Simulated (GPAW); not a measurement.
# Optical response of NbAs, part 2 of 2

Aim: the dielectric function of NbAs, and the optical constants that follow from it.

GPAW 26.7.0; DFT, PBE, plane-wave PAW (GPAW data sets), scalar-relativistic, RPA, optical limit.

So far. Step 3 (Ground state): There are states at the Fermi level within the smearing, so the occupations stay smeared and the carriers get a Drude term.

## (5) Spectrum

The spectrum is a sum over vertical transitions between filled and empty bands at the fixed density, so many empty bands are needed.

This step: DFT, PBE, plane-wave PAW (GPAW data sets), scalar-relativistic, RPA, optical limit (GPAW 26.7.0).

The input, df.py:

```python
from gpaw.response.df import DielectricFunction

df = DielectricFunction('full.gpw', frequencies={'type': 'nonlinear', 'domega0': 0.03, 'omega2': 8},
                        ecut=50,
                        eta=0.15,
                        nbands=49,
                        rate=0.05,
                        txt='df.txt')
for direction in ['x', 'z']:
    df.get_dielectric_function(xc='RPA', direction=direction, filename=f'df_{direction}.csv')
```

On the command line:

```console
$ OMP_NUM_THREADS=1 python df.py
```

Numbers of over 12 decimals in the logs are rounded to 6 here.

The log of the run:

```text
Using integrator: PointIntegrator
NonLinearFrequencyDescriptor(from 0.000 to 81.948 eV, 522 points)
Nonperiodic BCs:  [False False False]
Using integrator: PointIntegrator
NonLinearFrequencyDescriptor(from 0.000 to 81.948 eV, 522 points)
Nonperiodic BCs:  [False False False]
Using integrator: PointIntegrator

Calculating chi0 body with:
    Ground state adapter containing:
    Number of spins: 1
    Number of kpoints: 1728
    Number of irreducible kpoints: 280
    Number of completely occupied states: 16
    Number of partially occupied states: 20

    Linear response parametrization:
    q_c: [0.0, 0.0, 0.0]
    Number of frequency points: 522
    Planewave cutoff: 50.0
    Number of bands: 49
    Number of planewaves: 51
    Broadening (eta): 0.15

Integrating chi0 body.

Symmetries of q_c:
    Direct symmetries (Uq -> q): 4
    Indirect symmetries (TUq -> q): 4
In total 8 allowed symmetries.

280 groups of equivalent kpoints. 83.796296% reduction.

Integral kind: spectral function

Calculating chi0 optical extensions with:
    Ground state adapter containing:
    Number of spins: 1
    Number of kpoints: 1728
    Number of irreducible kpoints: 280
    Number of completely occupied states: 16
    Number of partially occupied states: 20

    Linear response parametrization:
    Number of frequency points: 522
    Planewave cutoff: 50.0
    Number of bands: 49
    Number of planewaves: 51
    Broadening (eta): 0.15
Integrating chi0 head and wings.

Symmetries of q_c:
    Direct symmetries (Uq -> q): 4
    Indirect symmetries (TUq -> q): 4
In total 8 allowed symmetries.

280 groups of equivalent kpoints. 83.796296% reduction.

Integral kind: spectral function wings

Calculating drude chi0 with:
    Number of frequency points:522
    Plasma frequency decay rate: 0.05 eV

    Ground state adapter containing:
    Number of spins: 1
    Number of kpoints: 1728
    Number of irreducible kpoints: 280
    Number of completely occupied states: 16
    Number of partially occupied states: 20

Symmetries of q_c:
    Direct symmetries (Uq -> q): 4
    Indirect symmetries (TUq -> q): 4
In total 8 allowed symmetries.

280 groups of equivalent kpoints. 83.796296% reduction.

Integral kind: intraband
Plasma frequency:
[[1.21+0.j 0.  +0.j 0.  +0.j]
 [0.  +0.j 1.21+0.j 0.  +0.j]
 [0.  +0.j 0.  +0.j 1.69-0.j]]
```

Run time: 3.4 min. Hardware: 1 thread of Arm Neoverse V1, shared host; peak memory 0.36 GiB.

Sum at mesh points, not converged in k. Im ε against photon energy; read off at these points:

| photon energy (eV) | E ∥ x | E ∥ z |
| --- | --- | --- |
| 0.50 | 73.1 | 6.01 |
| 1.00 | 28.4 | 16.3 |
| 1.50 | 22.2 | 18.9 |
| 1.91 | 19.1 | 22.1 |
| 2.00 | 18.9 | 21.8 |
| 2.50 | 15.1 | 17.7 |
| 3.00 | 15.3 | 16.8 |
| 3.50 | 13.3 | 13.8 |
| 4.00 | 12.0 | 12.7 |
| 4.50 | 14.4 | 11.9 |
| 4.61 | 14.7 | 12.0 |
| 5.00 | 14.4 | 11.1 |
| 5.50 | 12.6 | 12.0 |
| 6.00 | 12.7 | 14.1 |
| 6.50 | 11.9 | 12.3 |
| 7.00 | 11.4 | 11.0 |
| 7.50 | 8.40 | 6.69 |
| 8.00 | 6.19 | 5.73 |
| 8.50 | 5.81 | 5.04 |
| 9.00 | 4.87 | 4.34 |
| 9.50 | 4.19 | 4.05 |
| 10.00 | 3.90 | 3.45 |
| 10.50 | 3.08 | 3.05 |
| 11.00 | 2.74 | 3.14 |
| 11.50 | 2.33 | 2.89 |
| 12.00 | 1.89 | 2.40 |
| 12.50 | 1.83 | 2.15 |
| 13.00 | 1.55 | 1.99 |
| 13.50 | 1.58 | 1.48 |

Values under 1 per cm are given as 1; sum at mesh points, not converged in k. The absorption coefficient by photon energy:

```csv
photon energy (eV),E ∥ x (1/cm),E ∥ z (1/cm)
0.492,3.3e5,31844
1.010,3.7e5,1.6e5
1.486,4.5e5,2.9e5
1.985,5.3e5,5.0e5
2.508,5.9e5,6.0e5
3.018,7.0e5,7.6e5
3.510,8.1e5,7.8e5
3.980,8.1e5,9.0e5
4.516,1.0e6,9.7e5
4.981,1.3e6,1.1e6
5.515,1.4e6,1.2e6
6.021,1.6e6,1.6e6
6.494,1.8e6,1.7e6
6.985,2.0e6,2.0e6
7.496,2.1e6,2.0e6
8.026,2.0e6,1.8e6
8.516,2.0e6,1.9e6
9.023,2.0e6,1.9e6
9.483,2.0e6,1.9e6
10.026,2.1e6,1.9e6
10.519,2.1e6,1.8e6
11.029,2.0e6,1.9e6
11.479,2.0e6,2.0e6
12.023,1.9e6,1.9e6
12.504,1.9e6,1.9e6
13.000,1.9e6,2.0e6
13.512,1.9e6,2.0e6
```

Sum at mesh points, not converged in k. Table of Im ε, E ∥ x by photon energy; read off at these points:

```
photon energy (eV)  without local fields  with local fields
              0.50                  73.2               73.1
              1.00                  28.6               28.4
              1.50                  22.3               22.2
              2.00                  19.0               18.9
              2.50                  15.0               15.1
              3.00                  15.3               15.3
              3.50                  13.2               13.3
              4.00                  11.8               12.0
              4.50                  14.3               14.4
              4.61                  14.7               14.7
              5.00                  14.5               14.4
              5.50                  12.8               12.6
              6.00                  12.9               12.7
              6.50                  11.8               11.9
              7.00                  11.3               11.4
              7.50                  8.22               8.40
              8.00                  6.11               6.19
              8.50                  5.89               5.81
              9.00                  4.91               4.87
              9.50                  4.31               4.19
             10.00                  4.17               3.90
             10.50                  3.38               3.08
             11.00                  3.06               2.74
             11.50                  2.62               2.33
             12.00                  2.18               1.89
             12.50                  2.12               1.83
             13.00                  1.79               1.55
             13.50                  1.81               1.58
```

Sum at mesh points, not converged in k. Table of loss function −Im 1/ε at q → 0 by energy loss; read off at these points:

```csv
energy loss (eV),E ∥ x,E ∥ z
0.50,0.0133,0.0118
1.00,0.0351,0.0182
1.50,0.0423,0.0249
2.00,0.0483,0.0344
2.50,0.0599,0.0457
3.00,0.0562,0.0542
3.50,0.0708,0.0641
4.00,0.0720,0.0740
4.50,0.0623,0.0774
5.00,0.0678,0.0852
5.50,0.0794,0.0771
6.00,0.0785,0.0710
6.50,0.0815,0.0806
7.00,0.0781,0.0775
7.50,0.0873,0.0939
8.00,0.108,0.127
8.50,0.121,0.140
9.00,0.126,0.154
9.50,0.145,0.166
10.00,0.142,0.190
10.50,0.159,0.223
11.00,0.179,0.227
11.50,0.188,0.224
12.00,0.221,0.245
12.50,0.248,0.265
13.00,0.284,0.266
13.50,0.318,0.259
13.69,0.321,0.280
```

Sum at mesh points, not converged in k. The reflectivity at normal incidence by photon energy; read off at these points:

| photon energy (eV) | E ∥ x (%) | E ∥ z (%) |
| --- | --- | --- |
| 0.500 | 74.2 | 42.9 |
| 0.750 | 65.4 | 49.1 |
| 1.000 | 58.1 | 49.3 |
| 1.250 | 54.4 | 50.0 |
| 1.500 | 52.0 | 49.0 |
| 1.750 | 49.7 | 50.3 |
| 2.000 | 48.8 | 50.1 |
| 2.250 | 47.1 | 48.6 |
| 2.500 | 44.7 | 46.6 |
| 2.750 | 43.2 | 47.0 |
| 3.000 | 44.4 | 46.7 |
| 3.250 | 45.1 | 43.8 |
| 3.500 | 43.3 | 42.8 |
| 3.750 | 40.7 | 43.6 |
| 4.000 | 40.0 | 42.2 |
| 4.250 | 41.2 | 41.5 |
| 4.500 | 43.8 | 40.9 |
| 4.750 | 44.9 | 41.3 |
| 5.000 | 45.9 | 40.3 |
| 5.250 | 47.4 | 39.9 |
| 5.500 | 46.5 | 41.1 |
| 5.750 | 44.6 | 44.1 |
| 6.000 | 46.4 | 47.3 |
| 6.250 | 48.3 | 48.6 |
| 6.500 | 49.0 | 47.6 |
| 6.750 | 49.5 | 51.7 |
| 7.000 | 53.0 | 54.2 |
| 7.250 | 55.4 | 58.4 |
| 7.323 | 55.2 | 58.8 |
| 7.500 | 55.6 | 57.2 |
| 7.670 | 56.3 | 54.8 |
| 7.750 | 56.0 | 53.6 |
| 8.000 | 54.4 | 50.6 |
| 8.250 | 52.0 | 50.5 |
| 8.500 | 51.9 | 49.9 |
| 8.750 | 52.9 | 49.8 |
| 8.959 | 53.8 | 50.0 |
| 9.000 | 53.7 | 49.7 |
| 9.250 | 53.2 | 47.7 |
| 9.500 | 52.2 | 48.6 |
| 9.750 | 51.3 | 47.9 |
| 10.000 | 53.9 | 47.4 |
| 10.165 | 55.3 | 47.4 |
| 10.250 | 54.9 | 47.1 |
| 10.500 | 54.5 | 44.7 |
| 10.750 | 54.1 | 42.8 |
| 11.000 | 53.3 | 43.5 |
| 11.250 | 54.6 | 44.7 |
| 11.500 | 54.7 | 45.7 |
| 11.710 | 55.9 | 47.8 |
| 11.750 | 55.8 | 48.0 |
| 12.000 | 53.9 | 46.7 |
| 12.250 | 52.0 | 47.6 |
| 12.500 | 51.5 | 46.6 |
| 12.668 | 52.6 | 47.0 |
| 12.750 | 52.5 | 47.5 |
| 13.000 | 50.9 | 48.0 |
| 13.250 | 48.5 | 51.6 |
| 13.500 | 47.6 | 54.0 |
| 13.599 | 47.4 | 54.2 |
| 13.750 | 47.7 | 53.8 |

Optical constants at common wavelengths, from n + ik = √ε:

```
wavelength (nm)   n x    k x  R (%) x   1/α x   n z    k z  R (%) z   1/α z
           1064  4.10  3.059     53.6   28 nm  5.22  1.696     49.8   50 nm
            800  3.76  2.894     51.5   22 nm  4.87  1.978     49.3   32 nm
            532  3.32  2.491     46.6   17 nm  3.82  2.472     47.9   17 nm
            450  3.27  2.186     43.2   16 nm  3.57  2.458     47.0   15 nm
            365  3.01  2.367     44.5   12 nm  3.10  2.188     42.6   13 nm
            308  2.98  2.003     40.0   12 nm  2.86  2.201     42.0   11 nm
            248  2.89  2.497     45.9  7.9 nm  2.65  2.103     40.3  9.4 nm
```

In reflection the computed colour is light grey: x = 0.320, y = 0.335, luminous reflectivity 48 %.

## (6) Summary of results

**Reading.** At this level (PBE, RPA) NbAs is a metal. The mesh is too coarse to trust the carriers' weight, the reflectivity or the colour to better than tens of per cent. In reflection the computed colour is light grey: x = 0.320, y = 0.335, luminous reflectivity 48 %. The carriers' damping of 0.05 eV is typed, not computed; it shapes the response at the lowest energies. The atoms keep their fractional positions in the strained cell; they aren't relaxed. In this version of GPAW the matrix elements of the optical limit are incomplete, which can lower ε − 1 by up to a tenth where first-row anions or d states rule, and shift it by more in d metals. GPAW's carrier term has the form −ωp²/(ω + i·rate)², which damps like twice the rate and fails at low energy, so the curves leave the lowest energies out. The sum runs over mesh points 0.22 Å⁻¹ apart with no interpolation, so peaks are partly noise of the mesh, and the Drude plasma energy, a sum over the Fermi surface, isn't converged. Besides steps told in other documents, this task had 4 steps that ran out of time; those not told in a step above aren't shown.

[Machine, clock and banner lines and Python warnings are left out of the logs.]

[Logs are printed without paths, hosts, clocks, repeated set-up lines and the standing remarks that a program may print on its own settings, such as how far it seeks lower states.]

[Hosts, paths, dates, database ids (printed as entryN), source tags and the programs' standing remarks are cut or masked in the printed files.]
